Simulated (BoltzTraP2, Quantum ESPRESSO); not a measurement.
**Band extrema and thermoelectric coefficients of GaP**

Wanted: the gap, valleys, effective masses and constant-relaxation-time transport of GaP.

Program: Quantum ESPRESSO 7.5. Level of theory: DFT LDA, scalar-relativistic, plane waves, PseudoDojo norm-conserving pseudopotentials. Results are calculated unless marked as measured.

Report form: the programs' logs are mostly left out.

**1. Starting point**

The structure is cubic, space group F-43m (No. 216). The conventional cell has a = 5.451 Å, b = 5.451 Å, c = 5.451 Å, α = 90.00°, β = 90.00°, γ = 90.00°. Ga has 4 P at 2.36 Å nearest. Nearest to P lie 4 Ga at 2.36 Å. Farther neighbours are not listed.

**2. A first look on a coarse mesh**

A coarse mesh with broad smearing shows cheaply whether there is a gap and how far the cell is from rest. The later settings follow from it.

Input file probe.in:

```
&control
   calculation = 'scf'
   prefix = 'x'
   outdir = './tmp'
   pseudo_dir = './pseudo'
   tprnfor = .true.
   tstress = .true.
   verbosity = 'high'
/
&system
   ibrav = 0
   nat = 2
   ntyp = 2
   ecutwfc = 80.0
   occupations = 'smearing'
   smearing = 'gaussian'
   degauss = 0.01
/
&electrons
   conv_thr = 1.0d-07
   mixing_beta = 0.7
   electron_maxstep = 100
/
ATOMIC_SPECIES
 Ga     69.7230  Ga.upf
 P      30.9738  P.upf
CELL_PARAMETERS angstrom
     0.000000000    2.725250000    2.725250000
     2.725250000    0.000000000    2.725250000
     2.725250000    2.725250000    0.000000000
ATOMIC_POSITIONS crystal
 Ga     0.000000000   0.000000000   0.000000000
 P      0.750000000   0.750000000   0.750000000
K_POINTS automatic
 6 6 6 0 0 0
```

On the command line:

```sh
$ OMP_NUM_THREADS=1 mpirun -n 8 pw.x -nk 8 -in probe.in > probe.out
```

Elapsed: 2 s, on 8 MPI ranks of Arm Neoverse V2, shared host; peak memory 0.08 GiB.

This step gave:

```yaml
free_energy: -2268.0226 eV
energy_per_atom: -1134.0113 eV
volume_per_atom: 20.24 Å³
pressure: -2.91 GPa
gap_on_the_ground_state_mesh: 1.498 eV
```

The cell starts stretched (-2.9 GPa), and the mesh shows a gap of 1.50 eV.

**3. Ground state**

The self-consistent density of the unstrained cell, on which its band runs build.

scf.in, as its differences from probe.in of step 2:

```diff
@@ -7,3 +7,2 @@
    tstress = .true.
-   verbosity = 'high'
 /
@@ -14,8 +13,7 @@
    ecutwfc = 80.0
-   occupations = 'smearing'
-   smearing = 'gaussian'
-   degauss = 0.01
+   occupations = 'fixed'
+   nbnd = 11
 /
 &electrons
-   conv_thr = 1.0d-07
+   conv_thr = 1.0d-12
    mixing_beta = 0.7
@@ -34,2 +32,2 @@
 K_POINTS automatic
- 6 6 6 0 0 0
+ 8 8 8 0 0 0
```

On the command line:

```sh
$ OMP_NUM_THREADS=1 mpirun -n 8 pw.x -nk 8 -in scf.in > scf.out
```

It took 4.3 s on 8 MPI ranks; peak memory 0.08 GiB; 34 s of CPU time.

Numbers from this step:

```yaml
free_energy: -2268.0380 eV
energy_per_atom: -1134.0190 eV
pressure: -2.935 GPa
gap_on_the_ground_state_mesh: 1.500 eV
```

At this level the gap is 1.50 eV on the k-mesh of the self-consistent run, which can miss the band edges.

**4. Band mesh and path**

Transport needs the bands over the whole zone. They are solved at fixed density on 20×20×20 points, with empty bands.

Input file nscf.in:

```
&control
  verbosity = 'high'
   calculation = 'nscf'
   prefix = 'x'
   outdir = './tmp'
   pseudo_dir = './pseudo'
/
&system
  nbnd = 17
   ibrav = 0
   nat = 2
   ntyp = 2
   ecutwfc = 80.0
   occupations = 'fixed'
/
&electrons
  diago_full_acc = .true.
  diago_thr_init = 1.0d-9
   conv_thr = 1.0d-12
   mixing_beta = 0.7
   electron_maxstep = 100
/
ATOMIC_SPECIES
 Ga     69.7230  Ga.upf
 P      30.9738  P.upf
CELL_PARAMETERS angstrom
     0.000000000    2.725250000    2.725250000
     2.725250000    0.000000000    2.725250000
     2.725250000    2.725250000    0.000000000
ATOMIC_POSITIONS crystal
 Ga     0.000000000   0.000000000   0.000000000
 P      0.750000000   0.750000000   0.750000000
K_POINTS automatic
 20 20 20 0 0 0
```

On the command line:

```sh
$ OMP_NUM_THREADS=1 mpirun -n 8 pw.x -nk 8 -in nscf.in > nscf.out
```

It took 19 s on 8 MPI ranks; peak memory 0.08 GiB.

Numbers from this step:

```yaml
gap_on_the_band_mesh: 1.458 eV
```

**5. Search between mesh points**

An extremum need not lie on a mesh point. Small steps around each candidate give slope and curvature, and a Newton step moves towards the true extremum.

Input file bands.in:

```
&control
  verbosity = 'high'
   calculation = 'bands'
   prefix = 'x'
   outdir = './tmp'
   pseudo_dir = './pseudo'
/
&system
  nbnd = 17
   ibrav = 0
   nat = 2
   ntyp = 2
   ecutwfc = 80.0
   occupations = 'fixed'
/
&electrons
  diago_full_acc = .true.
  diago_thr_init = 1.0d-9
   conv_thr = 1.0d-12
   mixing_beta = 0.7
   electron_maxstep = 100
/
ATOMIC_SPECIES
 Ga     69.7230  Ga.upf
 P      30.9738  P.upf
CELL_PARAMETERS angstrom
     0.000000000    2.725250000    2.725250000
     2.725250000    0.000000000    2.725250000
     2.725250000    2.725250000    0.000000000
ATOMIC_POSITIONS crystal
 Ga     0.000000000   0.000000000   0.000000000
 P      0.750000000   0.750000000   0.750000000
K_POINTS crystal
 19
   0.000000000  0.450000000  0.450000000 1
   0.000000000  0.471650635  0.471650635 1
   0.021650635  0.450000000  0.471650635 1
   0.021650635  0.471650635  0.450000000 1
   0.015309311  0.465309311  0.480618622 1
  -0.015309311  0.465309311  0.450000000 1
   0.015309311  0.480618622  0.465309311 1
  -0.015309311  0.450000000  0.465309311 1
   0.030618622  0.465309311  0.465309311 1
   0.000000000  0.434690689  0.465309311 1
   0.000000000  0.428349365  0.428349365 1
  -0.021650635  0.450000000  0.428349365 1
  -0.021650635  0.428349365  0.450000000 1
  -0.015309311  0.434690689  0.419381378 1
   0.015309311  0.434690689  0.450000000 1
  -0.015309311  0.419381378  0.434690689 1
   0.015309311  0.450000000  0.434690689 1
  -0.030618622  0.434690689  0.434690689 1
   0.000000000  0.465309311  0.434690689 1
```

On the command line:

```sh
$ OMP_NUM_THREADS=1 mpirun -n 8 pw.x -nk 8 -in bands.in > bands.out
```

Wall time 2.4 s (8 MPI ranks); peak memory 0.08 GiB.

**6. Search between mesh points**

Input file bands.in:

```
&control
  verbosity = 'high'
   calculation = 'bands'
   prefix = 'x'
   outdir = './tmp'
   pseudo_dir = './pseudo'
/
&system
  nbnd = 17
   ibrav = 0
   nat = 2
   ntyp = 2
   ecutwfc = 80.0
   occupations = 'fixed'
/
&electrons
  diago_full_acc = .true.
  diago_thr_init = 1.0d-9
   conv_thr = 1.0d-12
   mixing_beta = 0.7
   electron_maxstep = 100
/
ATOMIC_SPECIES
 Ga     69.7230  Ga.upf
 P      30.9738  P.upf
CELL_PARAMETERS angstrom
     0.000000000    2.725250000    2.725250000
     2.725250000    0.000000000    2.725250000
     2.725250000    2.725250000    0.000000000
ATOMIC_POSITIONS crystal
 Ga     0.000000000   0.000000000   0.000000000
 P      0.750000000   0.750000000   0.750000000
K_POINTS crystal
 19
   0.000000000  0.425712627  0.425712627 1
   0.000000000  0.432929505  0.432929505 1
   0.007216878  0.425712627  0.432929505 1
   0.007216878  0.432929505  0.425712627 1
   0.005103104  0.430815731  0.435918834 1
  -0.005103104  0.430815731  0.425712627 1
   0.005103104  0.435918834  0.430815731 1
  -0.005103104  0.425712627  0.430815731 1
   0.010206207  0.430815731  0.430815731 1
   0.000000000  0.420609523  0.430815731 1
   0.000000000  0.418495749  0.418495749 1
  -0.007216878  0.425712627  0.418495749 1
  -0.007216878  0.418495749  0.425712627 1
  -0.005103104  0.420609523  0.415506420 1
   0.005103104  0.420609523  0.425712627 1
  -0.005103104  0.415506420  0.420609523 1
   0.005103104  0.425712627  0.420609523 1
  -0.010206207  0.420609523  0.420609523 1
   0.000000000  0.430815731  0.420609523 1
```

Run time: 2.3 s. Hardware: 8 MPI ranks; peak memory 0.08 GiB; 18 s of CPU time.

**7. Effective masses**

Central differences along 13 directions give the curvature at each extremum. Two step lengths are used, which the caption names.

Input file bands.in:

```
&control
  verbosity = 'high'
   calculation = 'bands'
   prefix = 'x'
   outdir = './tmp'
   pseudo_dir = './pseudo'
/
&system
  nbnd = 17
   ibrav = 0
   nat = 2
   ntyp = 2
   ecutwfc = 80.0
   occupations = 'fixed'
/
&electrons
  diago_full_acc = .true.
  diago_thr_init = 1.0d-9
   conv_thr = 1.0d-12
   mixing_beta = 0.7
   electron_maxstep = 100
/
ATOMIC_SPECIES
 Ga     69.7230  Ga.upf
 P      30.9738  P.upf
CELL_PARAMETERS angstrom
     0.000000000    2.725250000    2.725250000
     2.725250000    0.000000000    2.725250000
     2.725250000    2.725250000    0.000000000
ATOMIC_POSITIONS crystal
 Ga     0.000000000   0.000000000   0.000000000
 P      0.750000000   0.750000000   0.750000000
K_POINTS crystal
 212
   0.000000000  0.426346514  0.426346514 1
   0.000000000  0.443695994  0.443695994 1
   0.017349480  0.426346514  0.443695994 1
   0.017349480  0.443695994  0.426346514 1
   0.012267935  0.438614449  0.450882384 1
  -0.012267935  0.438614449  0.426346514 1
   0.012267935  0.450882384  0.438614449 1
  -0.012267935  0.426346514  0.438614449 1
      [... 204 more points cut here ...]
```

Run time: 19 s. Hardware: 8 MPI ranks; peak memory 0.08 GiB; 2.5 min of CPU time.

Numbers from this step:

```yaml
gap: 1.448 eV
least_direct_gap_at_the_extrema: 1.603 eV
```

Principal masses from central differences at 0.008 and 0.03 1/Å; none where several bands meet, where no mass tensor could be fitted or where the gap at the point is too small for a parabola; 0.04 and 0.08 1/Å away from Γ, where the plane-wave count jumps with k. Band extrema:

```
      band     point  k1      k2      k3  valleys in the zone  degeneracy  E - E_VBM (eV)  direct gap there (eV)  m1 (m_e)  m2 (m_e)  m3 (m_e)  DOS mass of one valley (m_e)  conductivity mass (m_e)  non-parabolicity (1/eV)
conduction  Γ-X 0.85   0  0.4263  0.4263                    6           1           1.448                  4.061     0.229     0.229      1.03                         0.377                    0.309                        -
conduction         L   0       0     0.5                    4           1           1.502                   2.63     0.131     0.131       1.7                         0.308                     0.19                        -
conduction         Γ   0       0       0                    1           1           1.603                  1.603       0.1       0.1       0.1                           0.1                      0.1                     0.85
   valence         Γ   0       0       0                    1           3               0                  1.603         -         -         -                             -                        -                        -
```

Cartesian directions of the cell. Directional masses, by row:

```
      band     point  branch from the edge  offset from the edge (eV)  m along 100 (m_e)  m along 010 (m_e)  m along 001 (m_e)  m along 110 (m_e)  m along 101 (m_e)  m along 011 (m_e)  m along 111 (m_e)
conduction  Γ-X 0.85                     1                          0               1.06              0.225              0.225               0.37               0.37              0.232              0.311
conduction         L                     1                          0              0.189              0.189              0.189               0.34              0.132              0.132              0.146
conduction         Γ                     1                          0                0.1                0.1                0.1                0.1                0.1                0.1                0.1
   valence         Γ                     1                          0              0.373              0.373              0.373               2.71               2.71               2.71              0.879
   valence         Γ                     2                          0              0.373              0.373              0.373              0.373              0.373              0.373              0.879
   valence         Γ                     3                          0             0.0974             0.0974             0.0974             0.0795             0.0795             0.0795             0.0749
```

The band alignment (eV, zero at the valence-band maximum):

```
                     energy (eV)
conduction Γ-X 0.85         1.45
       conduction L         1.50
       conduction Γ         1.60
          valence Γ         0.00
          valence Γ         0.00
          valence Γ         0.00
```

The refined gap is 1.448 eV, 52 meV under the value on the ground-state mesh, which misses an extremum. The valence top is threefold here, which spin–orbit coupling would split.

[end of part 1 of 3]

[Launcher and loader lines and one remark on files are left out of these logs.]

[Logs are printed without paths, hosts, clocks, repeated set-up lines and the standing remarks that a program may print on its own settings, such as how far it seeks lower states.]

[Hosts, paths, dates, database ids (printed as entryN), source tags and the programs' standing remarks are cut or masked in the printed files.]
